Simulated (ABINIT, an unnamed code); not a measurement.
# CaO (P6_3/mmc): bands and cutoff in G0W0 with ABINIT, part 2 of 2

Aim: raise bands and screening cutoff together for CaO (P6_3/mmc) and follow gap.

ABINIT 10.8.3; LDA and many-body steps on it, plane waves. Known limits of the many-body steps: not at the basis limit; coarse k mesh.

So far. Step 3 (Screening, 3×3×2 mesh, 29 bands, screening to 62.6 eV): Local fields lower ε∞ by 6 %. On a Γ-centred mesh this coarse the value itself is usually too large, while a short band sum pulls it down. Step 4 (29 bands, 62.6 eV): The gap on the mesh goes from 3.02 eV to 4.99 eV, a correction of +1.97 eV.

## (6) 59 bands, 114.3 eV

This step: G0W0 on LDA, plane waves, norm-conserving pseudopotentials.

run.abi reads:

```
acell 3*1.0 Angstrom
rprim 
  3.991975824494 -0.000000000024 0.000000000000
  -1.995987912227 3.457152475317 0.000000000000
  0.000000000000 0.000000000000 4.784840010000
ntypat 2
znucl 20 8
natom 4
typat 1 1 2 2
xred 
  0.333333333333 0.666666666667 0.750000000000
  0.666666666667 0.333333333333 0.250000000000
  0.333333333333 0.666666666667 0.250000000000
  0.666666666667 0.333333333333 0.750000000000
pp_dirpath "pseudos"
pseudos "Ca.upf, O.upf"
ecut 36
ngkpt 3 3 2
nshiftk 1
shiftk 0 0 0
kptopt 1
chksymbreak 0
istwfk *1
occopt 1
irdwfk 1
optdriver 4
nband 59
gwcalctyp 0
ecutsigx 36
symsigma 1
nkptgw 1
kptgw 
  0.0000000000 0.0000000000 0.0000000000
bdgw 
  15 19
ecuteps 4.2
irdscr 1
ppmodel 1
indata_prefix "in"
outdata_prefix "out"
tmpdata_prefix "tmp"
```

Run with:

```bash
$ OMP_NUM_THREADS=1 mpirun -n 4 abinit run.abi > log
```

The program printed:

```text
.Version 10.8.3 of ABINIT. v10.8.2 released Aug 2026.

 Symmetries : space group P6_3/m m c (#194); Bravais hP (primitive hexag.)
[... echo of the input left out ...]
== DATASET  1 ==================================================================
-   mpi_nproc: 4, omp_nthreads: 1 (-1 if OMP is not activated)

--- !DatasetInfo
iteration_state: {dtset: 1, }
dimensions: {natom: 4, nkpt: 6, mband: 59, nsppol: 1, nspinor: 1, nspden: 1, mpw: 4632, }
cutoff_energies: {ecut:  36.0, pawecutdg:  -1.0, }
electrons: {nelect:   3.20000000E+01, charge:   0.00000000E+00, occopt:   1.00000000E+00, tsmear:   1.00000000E-02, }

 SIGMA: Calculation of the GW corrections

 Based on a program developped by R.W. Godby, V. Olevano, G. Onida, and L. Reining.
 Incorporated in ABINIT by V. Olevano, G.-M. Rignanese, and M. Torrent.
.Using double precision arithmetic ; gwpc =  8

[... cell and pseudopotentials left out ...]
--------------------------------------------------------------------------------

 ==== K-mesh for the wavefunctions ====
 Number of points in the irreducible wedge :     6
[... list of points left out ...]
 Together with 24 symmetry operations and time-reversal symmetry
 yields    18 points in the full Brillouin Zone.

 ==== Q-mesh for screening function ====
 Number of points in the irreducible wedge :     6
[... list of points left out ...]
 Together with 24 symmetry operations and time-reversal symmetry
 yields    18 points in the full Brillouin Zone.

 vcoul_init : cutoff-mode = AUXILIARY_FUNCTION
 q-points for optical limit:   1
     1)      0.000010    0.000020    0.000030
 setmesh: FFT mesh size selected  =    36x   36x   50
          total number of points  =        64800

 Number of electrons calculated from density =   32.0000; Expected =   32.0000
[...]
number of q-points in IBZ                           6
 number of symmetry operations                      24
 number of k-points in BZ                           18
 number of q-points in BZ                           18
 number of frequencies for dSigma/dE                 9
 frequency step for dSigma/dE [eV]                0.25
 number of omega for Sigma on real axis              0
 max omega for Sigma on real axis  [eV]           0.00
 zcut for avoiding poles [eV]                     0.10

 EPSILON^-1 parameters (SCR file):
 dimension of the eps^-1 matrix on file            177
 dimension of the eps^-1 matrix used               177
 number of plane-waves for wavefunctions          4603
 number of bands                                    59
 number of q-points in IBZ                           6
 number of frequencies                               2
 number of real frequencies                          1
 number of imag frequencies                          1

 matrix elements of self-energy operator (all in [eV])

 Perturbative Calculation

--- !SelfEnergy_ee
iteration_state: {dtset: 1, }
kpoint     : [   0.000,    0.000,    0.000, ]
spin       : 1
KS_gap     :    3.023
QP_gap     :    4.544
Delta_QP_KS:    1.521
data: !SigmaeeData |
     Band     E0 <VxcDFT>   SigX SigC(E0)      Z dSigC/dE  Sig(E)    E-E0       E
       15   2.107 -17.717 -23.268   4.572   0.782  -0.278 -18.483  -0.766   1.340
       16   3.209 -19.263 -24.613   4.759   0.783  -0.277 -19.726  -0.463   2.746
       17   6.231  -8.815  -4.465  -3.109   0.853  -0.173  -7.757   1.058   7.290
       18   9.232 -13.968  -6.857  -3.703   0.838  -0.193 -11.112   2.856  12.088
       19   9.232 -13.968  -6.857  -3.703   0.838  -0.193 -11.112   2.856  12.088

== END DATASET(S) ==============================================================
================================================================================

 -outvars: echo values of variables after computation  --------
           etotal      0.0000000000E+00
            nband          59
             nkpt           6
          spgroup         194
 [... the other variables as echoed above ...]

 Calculation completed.
```

This step gave:

- G0W0 gap on the points computed: 4.544 eV
- starting gap on the mesh: 3.023 eV
- k of the valence top: 0, 0, 0
- k of the conduction bottom: 0, 0, 0
- Z at the valence top: 0.783
- Z at the conduction bottom: 0.853
- least direct G0W0 gap on the computed points: 4.544 eV

Against G0W0 in ABINIT (3×3×2 mesh, 29 bands, screening to 62.6 eV, Godby-Needs plasmon pole), the gap moves by −0.445 eV.

## (7) Screening, 3×3×2 mesh, 123 bands, screening to 176.9 eV

This step: RPA screening on LDA, plane waves, norm-conserving pseudopotentials.

run.abi: that of step 6 with these lines changed.

```diff
@@ -25,15 +25,8 @@
 irdwfk 1
-optdriver 4
-nband 59
-gwcalctyp 0
-ecutsigx 36
-symsigma 1
-nkptgw 1
-kptgw 
-  0.0000000000 0.0000000000 0.0000000000
-bdgw 
-  15 19
-ecuteps 4.2
-irdscr 1
-ppmodel 1
+optdriver 3
+nband 123
+ecuteps 6.5
+inclvkb 2
+awtr 1
+symchi 1
 indata_prefix "in"
```

The program printed:

```text
.Version 10.8.3 of ABINIT. v10.8.2 released Aug 2026.

 Symmetries : space group P6_3/m m c (#194); Bravais hP (primitive hexag.)
[... echo of the input left out ...]
== DATASET  1 ==================================================================
-   mpi_nproc: 4, omp_nthreads: 1 (-1 if OMP is not activated)

--- !DatasetInfo
iteration_state: {dtset: 1, }
dimensions: {natom: 4, nkpt: 6, mband: 123, nsppol: 1, nspinor: 1, nspden: 1, mpw: 4632, }
cutoff_energies: {ecut:  36.0, pawecutdg:  -1.0, }
[...]
--------------------------------------------------------------------------------
[... chi0 elements left out ...]
 For q-point:  0.000010 0.000020 0.000030
  dielectric constant =   3.4532
  dielectric constant without local fields =   3.8563

  Average fulfillment of the sum rule on Im[epsilon] for q-point    1 :     61.93  [%]
[... wings left out ...]
  q-point number  2        q = ( 0.333333, 0.000000, 0.000000) [r.l.u.]
--------------------------------------------------------------------------------
[... chi0 elements left out ...]
  Average fulfillment of the sum rule on Im[epsilon] for q-point    2 :     68.56  [%]

 [... 4 further q-points ...]
```

Numbers from this step:

| Property | Result |
| --- | --- |
| ε∞ with local fields, on this mesh, along the program's q direction | 3.453 |
| the same without local fields | 3.856 |
| plasma frequency | 25.85 eV |
| plane waves in the screening matrix | 365 |

## (8) 123 bands, 176.9 eV

This step: G0W0 on LDA, plane waves, norm-conserving pseudopotentials.

run.abi: that of step 7 with these lines changed.

```diff
@@ -25,8 +25,15 @@
 irdwfk 1
-optdriver 3
+optdriver 4
 nband 123
+gwcalctyp 0
+ecutsigx 36
+symsigma 1
+nkptgw 1
+kptgw 
+  0.0000000000 0.0000000000 0.0000000000
+bdgw 
+  15 19
 ecuteps 6.5
-inclvkb 2
-awtr 1
-symchi 1
+irdscr 1
+ppmodel 1
 indata_prefix "in"
```

The program printed:

```text
.Version 10.8.3 of ABINIT. v10.8.2 released Aug 2026.

 Symmetries : space group P6_3/m m c (#194); Bravais hP (primitive hexag.)
[... echo of the input left out ...]
== DATASET  1 ==================================================================
-   mpi_nproc: 4, omp_nthreads: 1 (-1 if OMP is not activated)

--- !DatasetInfo
iteration_state: {dtset: 1, }
dimensions: {natom: 4, nkpt: 6, mband: 123, nsppol: 1, nspinor: 1, nspden: 1, mpw: 4632, }
cutoff_energies: {ecut:  36.0, pawecutdg:  -1.0, }
[...]
17   6.231  -8.815  -4.465  -3.305   0.851  -0.175  -7.926   0.889   7.120
       18   9.232 -13.968  -6.857  -4.212   0.837  -0.195 -11.542   2.426  11.658
       19   9.232 -13.968  -6.857  -4.212   0.837  -0.195 -11.542   2.426  11.658

== END DATASET(S) ==============================================================
================================================================================

 -outvars: echo values of variables after computation  --------
           etotal      0.0000000000E+00
            nband         123
             nkpt           6
          spgroup         194
 [... the other variables as echoed above ...]

 Calculation completed.
```

Numbers from this step:

```yaml
g0w0_gap_on_the_points_computed: 4.61 eV
starting_gap_on_the_mesh: 3.023 eV
k_of_the_valence_top: 0, 0, 0
k_of_the_conduction_bottom: 0, 0, 0
least_direct_g0w0_gap_on_the_computed_points: 4.61 eV
```

Against G0W0 in ABINIT (3×3×2 mesh, 59 bands, screening to 114.3 eV, Godby-Needs plasmon pole), the gap moves by +0.066 eV.

## (9) Side by side

```
                run   mesh  bands  screening cutoff (eV)  DFT gap (eV)  gap on the mesh (eV)  direct (eV)  ε∞ used
  29 bands, 62.6 eV  3×3×2     29                   62.6         3.023                 4.989        4.989     3.34
 59 bands, 114.3 eV  3×3×2     59                  114.3         3.023                 4.544        4.544     3.45
123 bands, 176.9 eV  3×3×2    123                  176.9         3.023                 4.610        4.610     3.45
```

## (10) Outcome

```yaml
29_bands_62p6_ev: 4.989 eV
59_bands_114p3_ev: 4.544 eV
123_bands_176p9_ev: 4.610 eV
known_limits: not at the basis limit; coarse k mesh
```

In words: From the first rung to the last the gap moves by −0.38 eV. The gap turns back along the series, so no limit is drawn from it. In the G0W0 runs levels were corrected at 1 k point alone, so a gap called «on the mesh» is the least over those, and an edge elsewhere would be missed. The 3×3×2 mesh is coarse for this cell, which bears on the long-range parts of exchange and screening.

[Paths, hosts, dates, memory and timing lines, banners, echoed tables and standing remarks are left out of the program output.]

[Logs are printed without paths, hosts, clocks, repeated set-up lines and the standing remarks that a program may print on its own settings, such as how far it seeks lower states.]

[Runs of the session that timed out or met a known fault of the program may be left out.]

[Hosts, paths, dates, database ids (printed as entryN), source tags and the programs' standing remarks are cut or masked in the printed files.]

[G0W0 gaps are taken among the corrected bands and points alone; a level outside them can change the order at an edge.]

[Where the unnamed code stands beside ABINIT at settings called matched, ABINIT's density can come from a denser mesh and the files from another edition; pairs whose starting gaps differed by over 0.03 eV were left out, so agreement reads better than it is.]
